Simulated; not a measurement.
# Rock-salt LaS, size series (64 atoms): cheaper and dearer calculations compared

Aim: see how far forces, energy and pressure of rock-salt LaS, size series (64 atoms) move when the settings change, and what each change costs. A setting counts as converged where the r.m.s. difference of forces stays under 1 % of the r.m.s. force.

Main program and level: unnamed code; Kohn-Sham DFT, PBE, PAW (set soft_2), plane waves.

**1. Starting point**

The cell holds 64 atoms: 32 La and 32 S. Its edges and angles: a = 11.708 Å, b = 11.708 Å, c = 11.708 Å, α = 90.0°, β = 90.0°, γ = 90.0°. It derives from LaS (rock-salt), repeated 2×2×2. Rock-salt LaS (a = 5.854 Å), 2 x 2 x 2 conventional cells; every coordinate displaced by a Gaussian of 0.03 Å.

What the set-up can't give: Only the Γ point is sampled, in a cell whose shortest periodic width is 12 Å. No spin–orbit coupling is included, so levels derived from the heavy atoms are approximate.

**2. Plane-wave single point**

This run is the reference for what follows, at a cutoff of 420 eV.

Input file input.yaml:

```yaml
crystal:
  lattice:
    - [11.708, 0.0, 0.0]
    - [0.0, 11.708, 0.0]
    - [0.0, 0.0, 11.708]
  atoms:
    - { symbol: La, position: [0.0016, 0.00195, 0.00187] }
    - { symbol: S, position: [0.24838, 0.00107, 0.0026] }
    - { symbol: La, position: [0.00317, 0.25142, 0.24992] }
    - { symbol: S, position: [0.25022, 0.24901, 0.25341] }
    - { symbol: La, position: [0.25382, 0.01032, 0.25082] }
    - { symbol: S, position: [0.00727, 0.9961, 0.25159] }
    - { symbol: La, position: [0.24815, 0.24694, 0.00705] }
    - { symbol: S, position: [0.00295, 0.25741, 0.00362] }
    - { symbol: La, position: [0.99978, 0.9971, 0.49886] }
    - { symbol: S, position: [0.24797, 0.99947, 0.49533] }
    - { symbol: La, position: [0.00057, 0.2513, 0.75525] }
    - { symbol: S, position: [0.24793, 0.25255, 0.75065] }
    - { symbol: La, position: [0.24539, 2.0e-05, 0.74758] }
    - { symbol: S, position: [0.99901, 0.00166, 0.74858] }
    - { symbol: La, position: [0.25135, 0.24927, 0.49611] }
    - { symbol: S, position: [0.99758, 0.25258, 0.5007] }
    - { symbol: La, position: [0.99737, 0.50328, 0.00011] }
    - { symbol: S, position: [0.24831, 0.50088, 0.00265] }
    - { symbol: La, position: [0.00225, 0.75092, 0.25484] }
    - { symbol: S, position: [0.24424, 0.75144, 0.24704] }
    - { symbol: La, position: [0.24905, 0.49953, 0.2503] }
    - { symbol: S, position: [0.99926, 0.49706, 0.24943] }
    - { symbol: La, position: [0.25163, 0.75093, 0.00356] }
    - { symbol: S, position: [0.99777, 0.7558, 0.9969] }
    - { symbol: La, position: [0.99411, 0.50527, 0.49818] }
    - { symbol: S, position: [0.25082, 0.4979, 0.49851] }
    - { symbol: La, position: [0.99608, 0.75221, 0.75309] }
    - { symbol: S, position: [0.25187, 0.74537, 0.7511] }
    - { symbol: La, position: [0.24706, 0.50611, 0.75268] }
    - { symbol: S, position: [0.00249, 0.49422, 0.7451] }
    - { symbol: La, position: [0.25032, 0.74886, 0.49943] }
    - { symbol: S, position: [0.00221, 0.74605, 0.50125] }
    - { symbol: La, position: [0.49652, 0.99541, 0.00132] }
    - { symbol: S, position: [0.75104, 0.00285, 0.00066] }
    - { symbol: La, position: [0.50088, 0.24496, 0.24584] }
    - { symbol: S, position: [0.74663, 0.2499, 0.25367] }
    - { symbol: La, position: [0.74963, 0.99953, 0.24738] }
    - { symbol: S, position: [0.50192, 0.99935, 0.2485] }
    - { symbol: La, position: [0.7545, 0.24666, 1.0e-05] }
    - { symbol: S, position: [0.50234, 0.25253, 0.99827] }
    - { symbol: La, position: [0.49812, 0.99665, 0.49907] }
    - { symbol: S, position: [0.74953, 0.00134, 0.50012] }
    - { symbol: La, position: [0.49898, 0.25033, 0.74897] }
    - { symbol: S, position: [0.75091, 0.2488, 0.75336] }
    - { symbol: La, position: [0.74746, 0.99946, 0.74894] }
    - { symbol: S, position: [0.49724, 0.00234, 0.75014] }
    - { symbol: La, position: [0.7565, 0.24978, 0.49595] }
    - { symbol: S, position: [0.50462, 0.2515, 0.50728] }
    - { symbol: La, position: [0.49927, 0.49708, 0.00208] }
    - { symbol: S, position: [0.7501, 0.49874, 0.00199] }
    - { symbol: La, position: [0.50184, 0.75182, 0.24735] }
    - { symbol: S, position: [0.74779, 0.74723, 0.25257] }
    - { symbol: La, position: [0.75314, 0.50281, 0.24965] }
    - { symbol: S, position: [0.5036, 0.50294, 0.25095] }
    - { symbol: La, position: [0.74279, 0.75109, 0.00213] }
    - { symbol: S, position: [0.4996, 0.74694, 0.99586] }
    - { symbol: La, position: [0.49892, 0.50329, 0.50182] }
    - { symbol: S, position: [0.74816, 0.50398, 0.50009] }
    - { symbol: La, position: [0.49798, 0.75401, 0.75342] }
    - { symbol: S, position: [0.75516, 0.74779, 0.74851] }
    - { symbol: La, position: [0.75252, 0.49657, 0.74855] }
    - { symbol: S, position: [0.50137, 0.49726, 0.74631] }
    - { symbol: La, position: [0.74904, 0.75348, 0.49891] }
    - { symbol: S, position: [0.49829, 0.74993, 0.50095] }
kpoints:
  mp_grid: { grid: [1, 1, 1] }
hamiltonian:
  xc: pbe
scf:
  occupations: { method: gaussian, width: 0.025 }
output:
  forces: true
  stress: true
  populations: true
  dos:
    method: { smearing: { sigma: 0.1 } }
    de: 0.1
    projected: { site_lists: { La: [La], S: [S] } }
  eigenvalues: true
  write_density: true
  write_potential: true
  volumetric_format: npy
  elf: true
```

Started as:

```sh
> dft run input.yaml --threads 4 --pin off --max-ram 8192MiB --backend cpu --events-out ev --progress --plain --runs-dir out
```

Numbers of over 12 decimals in the logs are rounded to 6 here.

Output:

```text
La: projections on atomic orbitals take those of the free atom [Kr 4d10] 4f0 5s2 5p6 5d1 6s2, of charge +0.00 (hamiltonian.pseudopotentials.projection_atoms); the dataset's partial waves leave at most 1.9e-5 of an orbital's norm unspanned inside its sphere
Engine: dft, aarch64-unknown-linux-gnu
Pseudopotentials: kind: paw
Pseudopotential: La, paw, valence charge 11, recommended cutoff 420 eV (normal), La.paw
Pseudopotential: S, paw, valence charge 6, recommended cutoff 420 eV (normal), S.paw
[... 5 lines on functional and potentials left out ...]
Crystal: 64 atoms, lattice volume = 1604.901 Å³
Basis set: ecut = 420 eV, 31439 PW (Γ), exchange–correlation on 160×160×160 points (8 copies of the dense FFT grid, shifted against one another)
Bands: 336, of which v1, the nominal top of the filled ones, is band 272 counted from 1 (271 counted from 0)
Symmetry: 1 space group operations
Space group: P1 (ITA 1), of the structure as read, at distance tolerance 1.2e-4 Å
k-points: 1
[... 5 lines on functional and potentials left out ...]
Initial density: superposition of atomic densities (neutral atoms: chi_scale 0, normalization atom), corrected by the library's trained network
Initial wavefunctions: pseudopotential atomic-orbital guess
Functional: x = pbe(κ = 0.804, μ = 0.219515), c = pbe(β = 0.066725)
SCF iter   1: F=—  HF=-229000.324962 eV  |F-HF|=—  |Δ(HF+E_count)|=         —  Δρ=3.66e-3  dr2=8.51e-1  ethr=1.77e-3  ⟨swp⟩=14.0  Hψ=1892  notcnv=0
preconditioner: auto → Kerker (q_TF=auto, 2.278 Å⁻¹)  [metal: Δε(μ)=0.014 eV  Ē_g=11.366 eV  σ=0.025 eV  W_gap=0.31  n_scr=340 (ndim 8)  ℏωp=20.3 eV  f_vac=0.000  D(μ)=191.79/eV (n_scr^D=2776)]
SCF iter   2: F=—  HF=-229000.283072 eV  |F-HF|=—  |Δ(HF+E_count)|=   4.19e-2  Δρ=1.93e-3  dr2=1.99e-1  ethr=1.56e-4  ⟨swp⟩=3.0  Hψ=425  notcnv=0  defer=44
SCF iter   3: F=—  HF=-229000.276155 eV  |F-HF|=—  |Δ(HF+E_count)|=   6.92e-3  Δρ=5.83e-4  dr2=1.65e-2  ethr=3.66e-5  ⟨swp⟩=3.0  Hψ=340  notcnv=0  defer=44
SCF iter   4: F=—  HF=-229000.276248 eV  |F-HF|=—  |Δ(HF+E_count)|=   9.33e-5  Δρ=2.26e-4  dr2=2.12e-3  ethr=3.03e-6  ⟨swp⟩=3.0  Hψ=559  notcnv=0  defer=44
SCF iter   5: F=—  HF=-229000.276188 eV  |F-HF|=—  |Δ(HF+E_count)|=   6.01e-5  Δρ=7.57e-5  dr2=2.97e-4  ethr=3.89e-7  ⟨swp⟩=2.0  Hψ=568  notcnv=0  defer=44
SCF iter   6: F=—  HF=-229000.276177 eV  |F-HF|=—  |Δ(HF+E_count)|=   1.06e-5  Δρ=3.02e-5  dr2=4.24e-5  ethr=5.46e-8  ⟨swp⟩=3.0  Hψ=556  notcnv=0  defer=44
SCF iter   7: F=—  HF=-229000.277896 eV  |F-HF|=—  |Δ(HF+E_count)|=   1.72e-3  Δρ=1.23e-5  dr2=7.71e-6  ethr=7.79e-9  ⟨swp⟩=3.0  Hψ=552  notcnv=0  defer=44
SCF iter   8: F=—  HF=-229000.277896 eV  |F-HF|=—  |Δ(HF+E_count)|=   3.06e-8  Δρ=4.12e-6  dr2=8.42e-7  ethr=1.42e-9  ⟨swp⟩=2.0  Hψ=316  notcnv=0  defer=44
SCF iter   9: F=—  HF=-229000.277896 eV  |F-HF|=—  |Δ(HF+E_count)|=   2.38e-8  Δρ=1.64e-6  dr2=1.44e-7  ethr=1.55e-10  ⟨swp⟩=2.0  Hψ=554  notcnv=0  defer=44
SCF iter  10: F=-229000.277896 eV  HF=-229000.277896 eV  |F-HF|=2.01e-8  |Δ(HF+E_count)|=   3.03e-9  Δρ=6.60e-7  dr2=2.66e-8  ethr=1.84e-11  ⟨swp⟩=24.0  Hψ=2886  notcnv=0
SCF 1 converged in 10 iterations: F = -229000.277896 eV  dr2 = 2.66e-8
  greatest PAW one-centre occupation: 0.970 electrons in one spin orbital (limit 2), on the La atom at site 42 (counted from 0), in its partial waves of l = 0
SCF converged after 10 iterations
Free energy (F): -229000.277896 eV
Harris-Foulkes:  -229000.277896 eV  (|F-HF|=2.01e-8)
Internal energy: -229000.187259 eV  (E = F + TS)
E sigma→0 (E₀):  -229000.232578 eV
Entropy (-TS):   -0.090636 eV (-1.416 meV/atom)
Fermi energy:    12.197416 eV
--- Per-component energies (eV) ---
  E_band       = -646.752657
  E_kinetic    = 9660.395101
  E_local      = -12513.850158  (includes V_loc(G=0)·N_el)
  E_nonlocal   = 3996.116974
  E_hartree    = 4012.837455
  E_xc         = -7615.170564
  E_vxc        = -7587.351826  (∫ρ·V_xc dr)
  E_paw        = -192567.570235  (= ΣΔE_a)
  E_vpaw       = -2227.738115  (= ΣTr[D̂ρ^β])
  E_aug_tail   = 0.000048  (compensation charges beyond the density's cutoff)
  E_ewald      = -33972.945880
  E_smearing   = -0.090636  (= −TS)
  E_closure    = 0.000000  (closes the sum)
  Σ components = -229000.277896   (vs F -229000.277896, Δ=0.00e0)
--- Forces (eV/Å), atoms counted from 1 ---
  atom   1  La    -0.10152429     0.36470848    -0.10070529
  atom   2  S     -0.02099873    -0.15818205    -0.31975550
  atom   3  La    -0.19696085    -0.19686052     0.02983924
  atom   4  S      0.09439507     0.50054192    -0.19991915
  atom   5  La     0.16074115    -0.50982563    -0.10168095
  atom   6  S     -0.29582429     0.24932419    -0.09977312
  atom   7  La     0.26292740     0.29025246    -0.10657786
  atom   8  S     -0.03438126    -0.25821574    -0.16680831
  atom   9  La    -0.03715191    -0.07015211     0.12429706
  atom  10  S      0.03110518    -0.11321956     0.29989740
  atom  11  La    -0.21608439    -0.14438188    -0.11746252
  atom  12  S      0.12686683    -0.07460271     0.02797730
  atom  13  La     0.43483011    -0.14332449     0.03811546
  atom  14  S     -0.19515132    -0.04420282     0.21312399
[...]
atom  63  La     0.30947914    -0.21988667     0.08286812
  atom  64  S      0.13890998     0.11091175    -0.12366712
  max |Σ_I F_I| component: 5.77e-6 eV/Å
--- Stress (GPa, compression-positive) ---
        2.966041       0.002980       0.002836
        0.002980       2.693558      -0.002815
        0.002836      -0.002815       2.637258
  P = ⅓ Tr σ = 2.7656 GPa (27.656 kbar)
--- Band table (eV) ---
  k-point 0: bands = ["-21.3256", "-21.2957", "-21.2844", "-21.2714", [... 320 levels ...], "13.2168", "13.2209", "13.2226", "13.2289", "13.2315", "13.2334", "13.2353", "13.2358", "13.2407", "13.2415", "13.2429", "13.2465"]
--- Löwdin populations: 64 sites ---
  site symbol       q [e]
     0     La     10.7535
     1      S      6.1623
     2     La     10.7976
[...]
63      S      6.1672
  spilling = 0.003297 (of n_electrons = 544.000000)
```

Wall time 34 s (4 threads of Arm Neoverse V2, shared host); peak memory 2 GiB; 2.1 min of CPU time.

In the SCF lines HF is the Harris–Foulkes energy and dr2 the Hartree energy of the density residual, in eV; the loop may stop once dr2 is under the threshold and the program's other checks hold. Hψ counts applications of the Hamiltonian.

Numbers from this run:

```yaml
free_energy: -229000.2779 eV
free_energy_per_atom: -3578.1293 eV/atom
scf_cycles: 10
pressure: 2.766 GPa
r_m_s_force_component: 0.2419 eV/Å
longest_force: 0.8048 eV/Å
fermi_energy: 12.2 eV
levels_partly_filled_by_over_2_per_cent: 9
spilling_of_the_projection: 0.003297
```

The r.m.s. force component of 0.24 eV/Å and the pressure of 2.8 GPa set the scale for the differences below.

**3. Functional revPBE**

This functional strengthens the gradient correction of exchange, which tends to weaken binding against PBE.

This step: Kohn-Sham DFT, revPBE, PAW (set soft_2), plane waves.

input.yaml, the sections that differ from step 2:

```yaml
hamiltonian:
  xc: revpbe
output:
  forces: true
  stress: true
  populations: true
  dos:
    method: { smearing: { sigma: 0.08 } }
    de: 0.1
    projected: { site_lists: { La: [La], S: [S] } }
  eigenvalues: true
# crystal, kpoints, scf: as in step 2
```

Output:

```text
[...]
Crystal: 64 atoms, lattice volume = 1604.901 Å³
Basis set: ecut = 420 eV, 31439 PW (Γ), exchange–correlation on 160×160×160 points (8 copies of the dense FFT grid, shifted against one another)
Bands: 336, of which v1, the nominal top of the filled ones, is band 272 counted from 1 (271 counted from 0)
Symmetry: 1 space group operations
[...]
k-points: 1
[...]
SCF iter   1: F=—  HF=-229297.270405 eV  |F-HF|=—  |Δ(HF+E_count)|=         —  Δρ=3.98e-3  dr2=9.10e-1  ethr=1.77e-3  ⟨swp⟩=11.0  Hψ=2137  notcnv=0
[...]
SCF iter   9: F=—  HF=-229297.234909 eV  |F-HF|=—  |Δ(HF+E_count)|=   1.00e-7  Δρ=2.16e-6  dr2=2.46e-7  ethr=2.29e-10  ⟨swp⟩=3.0  Hψ=588  notcnv=0  defer=44
SCF iter  10: F=-229297.234909 eV  HF=-229297.234909 eV  |F-HF|=2.31e-8  |Δ(HF+E_count)|=   1.72e-9  Δρ=8.44e-7  dr2=3.64e-8  ethr=1.84e-11  ⟨swp⟩=19.0  Hψ=2007  notcnv=0
SCF 1 converged in 10 iterations: F = -229297.234909 eV  dr2 = 3.64e-8
[...]
SCF converged after 10 iterations
Free energy (F): -229297.234909 eV
[...]
Internal energy: -229297.146726 eV  (E = F + TS)
E sigma→0 (E₀):  -229297.190817 eV
Entropy (-TS):   -0.088182 eV (-1.378 meV/atom)
Fermi energy:    12.283039 eV
[...]
Σ components = -229297.234909   (vs F -229297.234909, Δ=0.00e0)
--- Forces (eV/Å), atoms counted from 1 ---
  atom   1  La    -0.10126122     0.37365082    -0.10051699
  atom   2  S     -0.02378979    -0.15909434    -0.32733767
  atom   3  La    -0.19437292    -0.19915044     0.02395104
  atom   4  S      0.09630849     0.50903194    -0.19868070
[...]
atom  64  S      0.14138513     0.11102887    -0.12449178
  max |Σ_I F_I| component: 6.93e-6 eV/Å
--- Stress (GPa, compression-positive) ---
        4.348393       0.001937       0.002401
        0.001937       4.070880      -0.002460
        0.002401      -0.002460       4.018457
  P = ⅓ Tr σ = 4.1459 GPa (41.459 kbar)
--- Band table (eV) ---
[...]
--- Löwdin populations: 64 sites ---
  site symbol       q [e]
     0     La     10.7463
     1      S      6.1692
     2     La     10.7917
[...]
63      S      6.1741
  spilling = 0.003281 (of n_electrons = 544.000000)
```

The job ended after 32 s (4 threads; peak memory 2 GiB).

Forces differ from the reference by 4.1 meV/Å r.m.s., 1.7 % of their size; the pressure by +1.4 GPa.

**4. Cutoff 500 eV**

A higher cutoff tests whether the basis of the reference is converged. It goes from 420 to 500 eV.

This step: Kohn-Sham DFT, PBE, PAW (set soft_2), plane waves.

Changes to input.yaml since step 3:

```diff
@@ -10,3 +10,3 @@
 hamiltonian:
-  xc: revpbe
+  xc: pbe
 scf:
@@ -22 +22,3 @@
   eigenvalues: true
+basis:
+  ecutwfc: "500 eV"
```

Output:

```text
[...]
Crystal: 64 atoms, lattice volume = 1604.901 Å³
Basis set: ecut = 500 eV, 40651 PW (Γ), exchange–correlation on 180×180×180 points (8 copies of the dense FFT grid, shifted against one another)
Bands: 336, of which v1, the nominal top of the filled ones, is band 272 counted from 1 (271 counted from 0)
Symmetry: 1 space group operations
[...]
k-points: 1
[...]
SCF iter   1: F=—  HF=-229000.347956 eV  |F-HF|=—  |Δ(HF+E_count)|=         —  Δρ=3.66e-3  dr2=8.57e-1  ethr=1.77e-3  ⟨swp⟩=13.0  Hψ=2170  notcnv=0
[...]
SCF iter   9: F=—  HF=-229000.293110 eV  |F-HF|=—  |Δ(HF+E_count)|=   4.46e-8  Δρ=1.79e-6  dr2=1.81e-7  ethr=1.59e-10  ⟨swp⟩=3.0  Hψ=466  notcnv=0  defer=44
SCF iter  10: F=-229000.293110 eV  HF=-229000.293110 eV  |F-HF|=1.98e-8  |Δ(HF+E_count)|=   6.29e-9  Δρ=6.83e-7  dr2=2.76e-8  ethr=1.84e-11  ⟨swp⟩=19.0  Hψ=2166  notcnv=0
SCF 1 converged in 10 iterations: F = -229000.293110 eV  dr2 = 2.76e-8
[...]
SCF converged after 10 iterations
Free energy (F): -229000.293110 eV
[...]
Internal energy: -229000.202474 eV  (E = F + TS)
E sigma→0 (E₀):  -229000.247792 eV
Entropy (-TS):   -0.090635 eV (-1.416 meV/atom)
Fermi energy:    12.197327 eV
[...]
Σ components = -229000.293110   (vs F -229000.293110, Δ=0.00e0)
--- Forces (eV/Å), atoms counted from 1 ---
  atom   1  La    -0.10148104     0.36464533    -0.10067869
  atom   2  S     -0.02098360    -0.15814701    -0.31971307
  atom   3  La    -0.19689273    -0.19679709     0.02980049
  atom   4  S      0.09439187     0.50046358    -0.19990575
[...]
atom  64  S      0.13888057     0.11091552    -0.12365763
  max |Σ_I F_I| component: 6.95e-6 eV/Å
--- Stress (GPa, compression-positive) ---
        2.964462       0.002985       0.002831
        0.002985       2.691989      -0.002817
        0.002831      -0.002817       2.635739
  P = ⅓ Tr σ = 2.7641 GPa (27.641 kbar)
--- Band table (eV) ---
[...]
--- Löwdin populations: 64 sites ---
  site symbol       q [e]
     0     La     10.7536
     1      S      6.1622
     2     La     10.7976
[...]
63      S      6.1672
  spilling = 0.003296 (of n_electrons = 544.000000)
```

Wall time 42 s (4 threads); peak memory 2.6 GiB; 2.7 min of CPU time.

Forces differ from the reference by 0.046 meV/Å r.m.s., 0.019 % of their size, well within a tolerance of 1 %; the energy by -0.24 meV/atom.

**5. Functional BLYP**

BLYP pairs Becke exchange with LYP correlation, a common choice for molecules and liquids; it tends to underbind solids.

This step: Kohn-Sham DFT, BLYP, PAW (set soft_2), plane waves.

Changes to input.yaml since step 4:

```diff
@@ -10,3 +10,3 @@
 hamiltonian:
-  xc: pbe
+  xc: blyp
 scf:
@@ -22,3 +22 @@
   eigenvalues: true
-basis:
-  ecutwfc: "500 eV"
```

Output:

```text
[...]
Crystal: 64 atoms, lattice volume = 1604.901 Å³
Basis set: ecut = 420 eV, 31439 PW (Γ), exchange–correlation on 160×160×160 points (8 copies of the dense FFT grid, shifted against one another)
Bands: 336, of which v1, the nominal top of the filled ones, is band 272 counted from 1 (271 counted from 0)
Symmetry: 1 space group operations
[...]
k-points: 1
[...]
SCF iter   1: F=—  HF=-229750.405469 eV  |F-HF|=—  |Δ(HF+E_count)|=         —  Δρ=1.00e-2  dr2=2.94e0  ethr=1.77e-3  ⟨swp⟩=20.0  Hψ=2019  notcnv=0
[...]
SCF iter   9: F=—  HF=-229749.693181 eV  |F-HF|=—  |Δ(HF+E_count)|=   5.13e-7  Δρ=2.23e-6  dr2=2.27e-7  ethr=2.37e-10  ⟨swp⟩=3.0  Hψ=417  notcnv=0  defer=44
SCF iter  10: F=-229749.693181 eV  HF=-229749.693181 eV  |F-HF|=1.19e-8  |Δ(HF+E_count)|=   8.50e-9  Δρ=9.89e-7  dr2=3.72e-8  ethr=1.84e-11  ⟨swp⟩=33.0  Hψ=2536  notcnv=0
SCF 1 converged in 10 iterations: F = -229749.693181 eV  dr2 = 3.72e-8
[...]
SCF converged after 10 iterations
Free energy (F): -229749.693181 eV
[...]
Internal energy: -229749.602439 eV  (E = F + TS)
E sigma→0 (E₀):  -229749.647810 eV
Entropy (-TS):   -0.090742 eV (-1.418 meV/atom)
Fermi energy:    12.724085 eV
[...]
Σ components = -229749.693181   (vs F -229749.693181, Δ=0.00e0)
--- Forces (eV/Å), atoms counted from 1 ---
  atom   1  La    -0.10815606     0.36961618    -0.10595078
  atom   2  S     -0.00315564    -0.16718678    -0.34308017
  atom   3  La    -0.21957925    -0.22252927     0.04591700
  atom   4  S      0.11818041     0.54202979    -0.20818376
[...]
atom  64  S      0.14076652     0.11223850    -0.12402513
  max |Σ_I F_I| component: 3.07e-4 eV/Å
--- Stress (GPa, compression-positive) ---
        7.446839       0.004588       0.007195
        0.004588       7.209886      -0.005055
        0.007195      -0.005055       7.163472
  P = ⅓ Tr σ = 7.2734 GPa (72.734 kbar)
--- Band table (eV) ---
[...]
--- Löwdin populations: 64 sites ---
  site symbol       q [e]
     0     La     10.7231
     1      S      6.2001
     2     La     10.7668
[...]
63      S      6.2052
  spilling = 0.002928 (of n_electrons = 544.000000)
```

Elapsed: 35 s, on 4 threads; peak memory 2 GiB; 2.2 min of CPU time.

Forces differ from the reference by 22 meV/Å r.m.s., 9.1 % of their size; the pressure by +4.5 GPa.

(Continued in part 2 of 2.)

[Logs are printed without paths, hosts, clocks, repeated set-up lines and the standing remarks that a program may print on its own settings, such as how far it seeks lower states.]

[Hosts, paths, dates, database ids (printed as entryN), source tags and the programs' standing remarks are cut or masked in the printed files.]
